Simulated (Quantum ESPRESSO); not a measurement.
# Osmium (P6_3/mmc): phonons by level of theory, part 5 of 6

Aim: how far do the phonons of Osmium (P6_3/mmc) hang on the functional and the potentials?

Quantum ESPRESSO 7.5; DFT LDA, scalar-relativistic, plane waves, JTH PAW pseudopotentials.

So far, frequency from linear response (cm⁻¹): step 11 (check by a frozen phonon, PBEsol, PseudoDojo NC) 226; step 17 (check by a frozen phonon, PBE, PseudoDojo NC) 217; step 18 (a frozen mode, PBE, PseudoDojo NC) 163; step 24 (a frozen mode, PBE+D3(BJ), GBRV ultrasoft) 228; step 25 (check by a frozen phonon, PBE+D3(BJ), GBRV ultrasoft) 167.

## 28. Linear response at Γ, Wu-Cohen GGA, GBRV ultrasoft

Level of this step: DFT Wu-Cohen GGA, scalar-relativistic, plane waves, GBRV ultrasoft pseudopotentials (Quantum ESPRESSO).

It starts from a fresh copy of the ground state of step 27.

ph.in

```
phonons
&INPUTPH
  prefix       = 'x'
  outdir       = './tmp'
  fildyn       = 'g.dyn'
  tr2_ph       = 1.0d-18
  alpha_mix(1) = 0.4
  nmix_ph      = 8
/
0.000000000000 0.000000000000 0.000000000000
```

Command:

```bash
$ OMP_NUM_THREADS=1 mpirun -n 8 ph.x -nk 8 -in ph.in > ph.out
```

Output:

```text
[banners, grids, parts of the stress and lines that vanish by symmetry left out]
[banner, memory and clock lines left out]
Program PHONON v.7.5

[...]
Exchange-correlation= WC
                           (   1   4  11   4   0   0   0)
[...]
kinetic-energy cut-off    =      40.0000  Ry
     charge density cut-off    =     240.0000  Ry
     convergence threshold     =      1.0E-18
[...]
Exchange-correlation= WC
                           (   1   4  11   4   0   0   0)
[...]
q = (   0.0000000   0.0000000   0.0000000 )
     25 Sym.Ops. (with q -> -q+G )
     G cutoff =  162.3489  (  11819 G-vectors)     FFT grid: ( 25, 25, 48)
     G cutoff =  108.2326  (   6489 G-vectors)  smooth grid: ( 24, 24, 36)
     number of k points=   135  Marzari-Vanderbilt smearing, width (Ry)=  0.0200
[...]
Mode symmetry, D_6h(6/mmm) point group:
[...]
Representation #   1 mode #   1
[...]
End of self-consistent calculation
     Convergence has been achieved
     Representation #   2 modes #   2   3
[...]
End of self-consistent calculation
     Convergence has been achieved
     Representation #   3 mode #   4
[...]
End of self-consistent calculation
     Convergence has been achieved
     Representation #   4 modes #   5   6
[...]
End of self-consistent calculation
     Convergence has been achieved
[...]
q = (    0.000000000   0.000000000   0.000000000 )
[...]
freq (    1) =       0.018163 [THz] =       0.605858 [cm-1]
     freq (    2) =       0.018163 [THz] =       0.605858 [cm-1]
     freq (    3) =       0.020818 [THz] =       0.694420 [cm-1]
     freq (    4) =       4.991725 [THz] =     166.506034 [cm-1]
     freq (    5) =       4.991725 [THz] =     166.506034 [cm-1]
     freq (    6) =       6.739600 [THz] =     224.808868 [cm-1]
[...]
Mode symmetry, D_6h(6/mmm) point group:
     freq (   1-   2) =          0.6  [cm-1]   --> E_1u            I
     freq (   3-   3) =          0.7  [cm-1]   --> A_2u            I
     freq (   4-   5) =        166.5  [cm-1]   --> E_2g            R
     freq (   6-   6) =        224.8  [cm-1]   --> B_1g
```

Run time: 67 s. Hardware: 8 MPI ranks of Intel Xeon 6975P-C (Granite Rapids), shared host.

This step gave:

```
largest acoustic frequency at the zone centre before the sum rule : 0.69 cm⁻¹
highest optical zone-centre mode (no LO-TO term)                  : 224.8 cm⁻¹
lowest optical zone-centre mode                                   : 166.5 cm⁻¹
```

The acoustic modes at Γ come out as far as 0.7 cm⁻¹ from zero, where they should vanish, a small numerical error.

## 29. Zone-centre analysis, Wu-Cohen GGA, GBRV ultrasoft

dynmat.in

```
&INPUT
  fildyn = 'g.dyn'
  asr    = 'crystal'
  fileig = 'dynmat.eig'
/
```

Command:

```bash
$ dynmat.x -in dynmat.in > dynmat.out
```

Output:

```text
[banner, memory and clock lines left out]
Program DYNMAT v.7.5

     Reading Dynamical Matrix from file g.dyn
     ...Force constants read
     ...epsilon and Z* not read (not found on file)
     Acoustic Sum Rule: || Z*(ASR) - Z*(orig)|| =    0.000000E+00
     Acoustic Sum Rule: ||dyn(ASR) - dyn(orig)||=    1.019414E-05
     A direction for q was not specified:TO-LO splitting will be absent

     Polarizability (A^3 units)
     multiply by 1.000000 for Clausius-Mossotti correction
         0.000000    0.000000    0.000000
         0.000000    0.000000    0.000000
         0.000000    0.000000    0.000000

     IR activities are in (D/A)^2/amu units

# mode   [cm-1]    [THz]      IR
    1     -0.00   -0.0000    0.0000
    2     -0.00   -0.0000    0.0000
    3      0.00    0.0000    0.0000
    4    166.51    4.9917    0.0000
    5    166.51    4.9917    0.0000
    6    224.81    6.7396    0.0000
```

Elapsed: 0.62 s, on 1 thread.

Unit eigenvectors of the mass-weighted matrix after the sum rule; no LO-TO term. Modes at Γ:

```csv
mode,frequency (cm⁻¹),symmetry
1,0.0,acoustic
2,0.0,acoustic
3,0.0,acoustic
4,166.5,E2g
5,166.5,E2g
6,224.8,B1g
```

With Wu-Cohen GGA and GBRV ultrasoft the highest optical mode lies at 225 cm⁻¹, -2.3 % from the first level, in a cell 2.1 % larger.

## 30. A frozen mode, Wu-Cohen GGA, GBRV ultrasoft

The atoms are moved along one mode, by 0.015 Å at most in any Cartesian component, and the restoring forces give its frequency without the response code: a check of the response kernel of this functional.

frozen.in

```
&CONTROL
  calculation = 'scf'
  prefix      = 'x'
  outdir      = './tmp'
  pseudo_dir  = './pseudo'
  tprnfor     = .true.
/
&SYSTEM
  ibrav       = 4
  celldm(1)   = 5.16771898
  celldm(3)   = 1.5800447
  nat         = 2
  ntyp        = 1
  ecutwfc     = 40.0
  ecutrho     = 240.0
  input_dft   = 'wc'
  occupations = 'smearing'
  smearing    = 'mv'
  degauss     = 0.02
/
&ELECTRONS
  conv_thr         = 1.0d-11
  mixing_beta      = 0.7
  electron_maxstep = 100
/
ATOMIC_SPECIES
 Os    190.2300  Os.upf
ATOMIC_POSITIONS crystal
 Os     0.333333333   0.666666667   0.253471538
 Os     0.666666667   0.333333333   0.746528462
K_POINTS automatic
 15 15 8 0 0 0
```

Command:

```bash
$ OMP_NUM_THREADS=1 mpirun -n 8 pw.x -nk 8 -in frozen.in > frozen.out
```

Output:

```text
[banners, grids, parts of the stress and lines that vanish by symmetry left out]
[banner, memory and clock lines left out]
Program PWSCF v.7.5

[...]
Exchange-correlation= WC
                           (   1   4  11   4   0   0   0)
[...]
kinetic-energy cutoff     =      40.0000  Ry
     charge density cutoff     =     240.0000  Ry
     scf convergence threshold =      1.0E-11
[...]
Exchange-correlation= WC
                           (   1   4  11   4   0   0   0)
[...]
12 Sym. Ops., with inversion, found
[...]
number of k points=   192  Marzari-Vanderbilt smearing, width (Ry)=  0.0200
[...]
End of self-consistent calculation
[...]
the Fermi energy is    26.2902 ev
!    total energy              =    -396.96635761 Ry
[...]
convergence has been achieved in   9 iterations
[...]
atom    1 type  1   force =     0.00000000    0.00000000   -0.02067007
     atom    2 type  1   force =     0.00000000    0.00000000    0.02067007
     Total force =     0.029232     Total SCF correction =     0.000003

     XML data file, charge density, pseudopotentials, collected wavefunctions
```

Wall time 5.5 s (8 MPI ranks).

Numbers from this step:

- frequency from the forces: 225 cm⁻¹
- frequency from linear response: 224.8 cm⁻¹

The forces give 225.0 cm⁻¹ against 224.8 cm⁻¹ from linear response after the sum rule.

## 31. Check by a frozen phonon, Wu-Cohen GGA, GBRV ultrasoft

The atoms are moved along one mode, by 0.015 Å at most in any Cartesian component, and the restoring forces give its frequency without the response code: a check of the response kernel of this functional.

Edit frozen.in of step 30 so:

```diff
@@ -28,4 +28,4 @@
 ATOMIC_POSITIONS crystal
- Os     0.333333333   0.666666667   0.253471538
- Os     0.666666667   0.333333333   0.746528462
+ Os     0.336500206   0.673000412   0.250000000
+ Os     0.663499794   0.326999588   0.750000000
 K_POINTS automatic
```

Output:

```text
[banners, grids, parts of the stress and lines that vanish by symmetry left out]
[banner, memory and clock lines left out]
Program PWSCF v.7.5

[...]
Exchange-correlation= WC
                           (   1   4  11   4   0   0   0)
[...]
kinetic-energy cutoff     =      40.0000  Ry
     charge density cutoff     =     240.0000  Ry
     scf convergence threshold =      1.0E-11
[...]
Exchange-correlation= WC
                           (   1   4  11   4   0   0   0)
[...]
8 Sym. Ops., with inversion, found ( 4 have fractional translation)
[...]
number of k points=   320  Marzari-Vanderbilt smearing, width (Ry)=  0.0200
[...]
End of self-consistent calculation
[...]
the Fermi energy is    26.2882 ev
!    total energy              =    -396.96662501 Ry
[...]
convergence has been achieved in   9 iterations
[...]
atom    1 type  1   force =     0.00000000   -0.01116655    0.00000000
     atom    2 type  1   force =    -0.00000000    0.01116655    0.00000000
     Total force =     0.015792     Total SCF correction =     0.000001

     XML data file, charge density, pseudopotentials, collected wavefunctions
```

Elapsed: 7.9 s, on 8 MPI ranks; 61 s of CPU time.

Numbers from this step:

```
frequency from the forces      : 165.4 cm⁻¹
frequency from linear response : 166.5 cm⁻¹
```

The forces give 165.4 cm⁻¹ against 166.5 cm⁻¹ from linear response after the sum rule.

## 32. Relaxing the cell and atoms, vdW-DF-cx, GBRV ultrasoft

The potential files stay those of the level before; they were made for another functional, which input_dft overrides.

This step: DFT vdW-DF-cx, scalar-relativistic, plane waves, GBRV ultrasoft pseudopotentials (Quantum ESPRESSO 7.5).

relax.in

```
&CONTROL
  calculation   = 'vc-relax'
  prefix        = 'x'
  outdir        = './tmp'
  pseudo_dir    = './pseudo'
  tprnfor       = .true.
  tstress       = .true.
  forc_conv_thr = 2.0d-05
  etot_conv_thr = 1.0d-07
  nstep         = 40
/
&SYSTEM
  ibrav       = 4
  celldm(1)   = 5.13206164
  celldm(3)   = 1.58020856
  nat         = 2
  ntyp        = 1
  ecutwfc     = 48
  ecutrho     = 288.0
  input_dft   = 'vdw-df-cx'
  occupations = 'smearing'
  smearing    = 'mv'
  degauss     = 0.02
/
&ELECTRONS
  conv_thr         = 1.0d-11
  mixing_beta      = 0.7
  electron_maxstep = 100
/
&IONS
/
&CELL
  press_conv_thr = 0.2
/
ATOMIC_SPECIES
 Os    190.2300  Os.upf
ATOMIC_POSITIONS crystal
 Os     0.333333333   0.666666667   0.250000000
 Os     0.666666667   0.333333333   0.750000000
K_POINTS automatic
 15 15 8 0 0 0
```

Command:

```bash
$ OMP_NUM_THREADS=1 mpirun -n 8 pw.x -nk 8 -in relax.in > relax.out
```

Output:

```text
[banners, grids, parts of the stress and lines that vanish by symmetry left out]
[banner, memory and clock lines left out]
Program PWSCF v.7.5

[...]
Exchange-correlation= VDW-DF-CX
                           (   1   4  27   0   1   0   0)
[...]
kinetic-energy cutoff     =      48.0000  Ry
     charge density cutoff     =     288.0000  Ry
     scf convergence threshold =      1.0E-11
[...]
energy convergence thresh.=      1.0E-07
     force convergence thresh. =      2.0E-05
     press convergence thresh. =      2.0E-01
     Exchange-correlation= VDW-DF-CX
                           (   1   4  27   0   1   0   0)
[...]
24 Sym. Ops., with inversion, found (12 have fractional translation)
[...]
number of k points=   135  Marzari-Vanderbilt smearing, width (Ry)=  0.0200
[...]
End of self-consistent calculation
[...]
charge density cutoff     =     288.0000  Ry
     scf convergence threshold =      1.0E-13
[...]
press convergence thresh. =      2.0E-01
     Exchange-correlation= VDW-DF-CX
                           (   1   4  27   0   1   0   0)
[...]
24 Sym. Ops., with inversion, found (12 have fractional translation)
[...]
number of k points=   135  Marzari-Vanderbilt smearing, width (Ry)=  0.0200
[...]
End of self-consistent calculation
[...]
the Fermi energy is    26.3606 ev
!    total energy              =    -397.02196270 Ry
[...]
convergence has been achieved in  10 iterations
[...]
atom    1 type  1   force =     0.00000000    0.00000000    0.00000000
     atom    2 type  1   force =    -0.00000000   -0.00000000   -0.00000000
     Total force =     0.000000     Total SCF correction =     0.000000
[...]
total   stress  (Ry/bohr**3)                   (kbar)     P=        0.03
[...]
XML data file, charge density, pseudopotentials, collected wavefunctions
```

It took 32 s on 8 MPI ranks; 4.2 min of CPU time.

The steps of the relaxation:

```csv
step,energy less that of the first step (eV),largest force (eV/Å),pressure (GPa),volume (Å³)
1,0.0000,0.0000,7.90,27.41
2,0.0065,0.0000,-9.08,28.53
3,-0.0118,0.0000,-0.13,27.91
4,-0.0118,0.0000,0.00,27.90
5,-0.0118,0.0000,0.00,27.90
6,-0.0126,0.0000,0.00,27.90
```

```csv
"conventional cell, symmetrised",before,after,change
a (Å),2.716,2.732,+0.6 %
b (Å),2.716,2.732,+0.6 %
c (Å),4.291,4.317,+0.6 %
volume (Å³/atom),13.71,13.95,+1.8 %
```

The relaxed structure:

```
CELL_PARAMETERS angstrom
2.73165 0.00000 0.00000
-1.36582 2.36568 0.00000
0.00000 0.00000 4.31732
ATOMIC_POSITIONS crystal
Os 0.33333 0.66667 0.25000
Os 0.66667 0.33333 0.75000
```

Numbers from this step:

| Item | Value |
| --- | --- |
| volume per atom | 13.95 Å³ |
| pressure | 0.003333 GPa |

The volume changes by +1.8 % from the cell with which this run began.

## 33. Self-consistent run for the response, vdW-DF-cx, GBRV ultrasoft

scf.in

```
&CONTROL
  calculation = 'scf'
  prefix      = 'x'
  outdir      = './tmp'
  pseudo_dir  = './pseudo'
  tprnfor     = .true.
  tstress     = .true.
/
&SYSTEM
  ibrav       = 4
  celldm(1)   = 5.16206362
  celldm(3)   = 1.58048159
  nat         = 2
  ntyp        = 1
  ecutwfc     = 40.0
  ecutrho     = 240.0
  input_dft   = 'vdw-df-cx'
  occupations = 'smearing'
  smearing    = 'mv'
  degauss     = 0.02
/
&ELECTRONS
  conv_thr         = 1.0d-12
  mixing_beta      = 0.7
  electron_maxstep = 100
/
ATOMIC_SPECIES
 Os    190.2300  Os.upf
ATOMIC_POSITIONS crystal
 Os     0.333333333   0.666666667   0.250000000
 Os     0.666666667   0.333333333   0.750000000
K_POINTS automatic
 15 15 8 0 0 0
```

Command:

```bash
$ OMP_NUM_THREADS=1 mpirun -n 8 pw.x -nk 8 -in scf.in > scf.out
```

Output:

```text
[banners, grids, parts of the stress and lines that vanish by symmetry left out]
[banner, memory and clock lines left out]
Program PWSCF v.7.5

[...]
Exchange-correlation= VDW-DF-CX
                           (   1   4  27   0   1   0   0)
[...]
kinetic-energy cutoff     =      40.0000  Ry
     charge density cutoff     =     240.0000  Ry
     scf convergence threshold =      1.0E-12
[...]
Exchange-correlation= VDW-DF-CX
                           (   1   4  27   0   1   0   0)
[...]
24 Sym. Ops., with inversion, found (12 have fractional translation)
[...]
number of k points=   135  Marzari-Vanderbilt smearing, width (Ry)=  0.0200
[...]
End of self-consistent calculation
[...]
the Fermi energy is    26.3604 ev
!    total energy              =    -397.02141859 Ry
[...]
convergence has been achieved in  10 iterations
[...]
atom    1 type  1   force =     0.00000000    0.00000000    0.00000000
     atom    2 type  1   force =    -0.00000000   -0.00000000    0.00000000
     Total force =     0.000000     Total SCF correction =     0.000000
[...]
total   stress  (Ry/bohr**3)                   (kbar)     P=        2.54
[...]
XML data file, charge density, pseudopotentials, collected wavefunctions
```

The job ended after 13 s (8 MPI ranks).

Numbers from this step:

```yaml
pressure: 0.2537 GPa
```

## 34. Zone-centre response, vdW-DF-cx, GBRV ultrasoft

It starts from a fresh copy of the ground state of step 33.

ph.in is that of step 28.

Command:

```bash
$ OMP_NUM_THREADS=1 mpirun -n 8 ph.x -nk 8 -in ph.in > ph.out
```

Output:

```text
[banners, grids, parts of the stress and lines that vanish by symmetry left out]
[banner, memory and clock lines left out]
Program PHONON v.7.5

[...]
Exchange-correlation= VDW-DF-CX
                           (   1   4  27   0   1   0   0)
[...]
kinetic-energy cut-off    =      40.0000  Ry
     charge density cut-off    =     240.0000  Ry
     convergence threshold     =      1.0E-18
[...]
Exchange-correlation= VDW-DF-CX
                           (   1   4  27   0   1   0   0)
[...]
q = (   0.0000000   0.0000000   0.0000000 )
     25 Sym.Ops. (with q -> -q+G )
     G cutoff =  161.9937  (  11819 G-vectors)     FFT grid: ( 25, 25, 48)
     G cutoff =  107.9958  (   6483 G-vectors)  smooth grid: ( 24, 24, 36)
     number of k points=   135  Marzari-Vanderbilt smearing, width (Ry)=  0.0200
[...]
Mode symmetry, D_6h(6/mmm) point group:
[...]
Representation #   1 mode #   1
[...]
End of self-consistent calculation
     Convergence has been achieved
     Representation #   2 modes #   2   3
[...]
End of self-consistent calculation
     Convergence has been achieved
     Representation #   3 mode #   4
[...]
End of self-consistent calculation
     Convergence has been achieved
     Representation #   4 modes #   5   6
[...]
End of self-consistent calculation
     Convergence has been achieved
[...]
q = (    0.000000000   0.000000000   0.000000000 )
[...]
freq (    1) =       0.062653 [THz] =       2.089880 [cm-1]
     freq (    2) =       0.149697 [THz] =       4.993356 [cm-1]
     freq (    3) =       0.149697 [THz] =       4.993356 [cm-1]
     freq (    4) =       4.996584 [THz] =     166.668112 [cm-1]
     freq (    5) =       4.996584 [THz] =     166.668112 [cm-1]
     freq (    6) =       6.796972 [THz] =     226.722587 [cm-1]
[...]
Mode symmetry, D_6h(6/mmm) point group:
     freq (   1-   1) =          2.1  [cm-1]   --> A_2u            I
     freq (   2-   3) =          5.0  [cm-1]   --> E_1u            I
     freq (   4-   5) =        166.7  [cm-1]   --> E_2g            R
     freq (   6-   6) =        226.7  [cm-1]   --> B_1g
```

Elapsed: 85 s, on 8 MPI ranks.

This step gave:

* largest acoustic frequency at the zone centre before the sum rule: 4.99 cm⁻¹
* highest optical zone-centre mode (no LO-TO term): 226.7 cm⁻¹
* lowest optical zone-centre mode: 166.7 cm⁻¹

The acoustic modes at Γ come out as far as 5.0 cm⁻¹ from zero, where they should vanish, a small numerical error.

## 35. Modes with the sum rule, vdW-DF-cx, GBRV ultrasoft

dynmat.in is that of step 29.

Command:

```bash
$ dynmat.x -in dynmat.in > dynmat.out
```

Output:

```text
[banner, memory and clock lines left out]
Program DYNMAT v.7.5

     Reading Dynamical Matrix from file g.dyn
     ...Force constants read
     ...epsilon and Z* not read (not found on file)
     Acoustic Sum Rule: || Z*(ASR) - Z*(orig)|| =    0.000000E+00
     Acoustic Sum Rule: ||dyn(ASR) - dyn(orig)||=    5.115690E-04
     A direction for q was not specified:TO-LO splitting will be absent

     Polarizability (A^3 units)
     multiply by 1.000000 for Clausius-Mossotti correction
         0.000000    0.000000    0.000000
         0.000000    0.000000    0.000000
         0.000000    0.000000    0.000000

     IR activities are in (D/A)^2/amu units

# mode   [cm-1]    [THz]      IR
    1     -0.00   -0.0000    0.0000
    2      0.00    0.0000    0.0000
    3      0.00    0.0000    0.0000
    4    166.67    4.9966    0.0000
    5    166.67    4.9966    0.0000
    6    226.72    6.7970    0.0000
```

It took 0.62 s on 1 thread.

Unit eigenvectors of the mass-weighted matrix after the sum rule; no LO-TO term. Modes at Γ:

```csv
mode,frequency (cm⁻¹),symmetry
1,0.0,acoustic
2,0.0,acoustic
3,0.0,acoustic
4,166.7,E2g
5,166.7,E2g
6,226.7,B1g
```

With vdW-DF-cx and GBRV ultrasoft the highest optical mode lies at 227 cm⁻¹, -1.5 % from the first level, in a cell 1.8 % larger.

## 36. A frozen mode, vdW-DF-cx, GBRV ultrasoft

The atoms are moved along one mode, by 0.015 Å at most in any Cartesian component, and the restoring forces give its frequency without the response code: a check of the response kernel of this functional.

frozen.in

```
&CONTROL
  calculation = 'scf'
  prefix      = 'x'
  outdir      = './tmp'
  pseudo_dir  = './pseudo'
  tprnfor     = .true.
/
&SYSTEM
  ibrav       = 4
  celldm(1)   = 5.16206362
  celldm(3)   = 1.58048159
  nat         = 2
  ntyp        = 1
  ecutwfc     = 40.0
  ecutrho     = 240.0
  input_dft   = 'vdw-df-cx'
  occupations = 'smearing'
  smearing    = 'mv'
  degauss     = 0.02
/
&ELECTRONS
  conv_thr         = 1.0d-11
  mixing_beta      = 0.7
  electron_maxstep = 100
/
ATOMIC_SPECIES
 Os    190.2300  Os.upf
ATOMIC_POSITIONS crystal
 Os     0.333333333   0.666666667   0.253474380
 Os     0.666666667   0.333333333   0.746525620
K_POINTS automatic
 15 15 8 0 0 0
```

Command:

```bash
$ OMP_NUM_THREADS=1 mpirun -n 8 pw.x -nk 8 -in frozen.in > frozen.out
```

Output:

```text
[banners, grids, parts of the stress and lines that vanish by symmetry left out]
[banner, memory and clock lines left out]
Program PWSCF v.7.5

[...]
Exchange-correlation= VDW-DF-CX
                           (   1   4  27   0   1   0   0)
[...]
kinetic-energy cutoff     =      40.0000  Ry
     charge density cutoff     =     240.0000  Ry
     scf convergence threshold =      1.0E-11
[...]
Exchange-correlation= VDW-DF-CX
                           (   1   4  27   0   1   0   0)
[...]
12 Sym. Ops., with inversion, found
[...]
number of k points=   192  Marzari-Vanderbilt smearing, width (Ry)=  0.0200
[...]
End of self-consistent calculation
[...]
the Fermi energy is    26.3621 ev
!    total energy              =    -397.02082348 Ry
[...]
convergence has been achieved in   9 iterations
[...]
atom    1 type  1   force =     0.00000000    0.00000000   -0.02101487
     atom    2 type  1   force =     0.00000000    0.00000000    0.02101487
     Total force =     0.029720     Total SCF correction =     0.000016

     XML data file, charge density, pseudopotentials, collected wavefunctions
```

Run time: 13 s. Hardware: 8 MPI ranks.

Numbers from this step:

* frequency from the forces: 226.9 cm⁻¹
* frequency from linear response: 226.7 cm⁻¹

The forces give 226.9 cm⁻¹ against 226.7 cm⁻¹ from linear response after the sum rule.

(Continued in part 6 of 6.)

[Host names and launcher messages were left out of these logs when they were recorded.]

[Logs are printed without paths, hosts, clocks, repeated set-up lines and the standing remarks that a program may print on its own settings, such as how far it seeks lower states.]

[Hosts, paths, dates, database ids (printed as entryN), source tags and the programs' standing remarks are cut or masked in the printed files.]
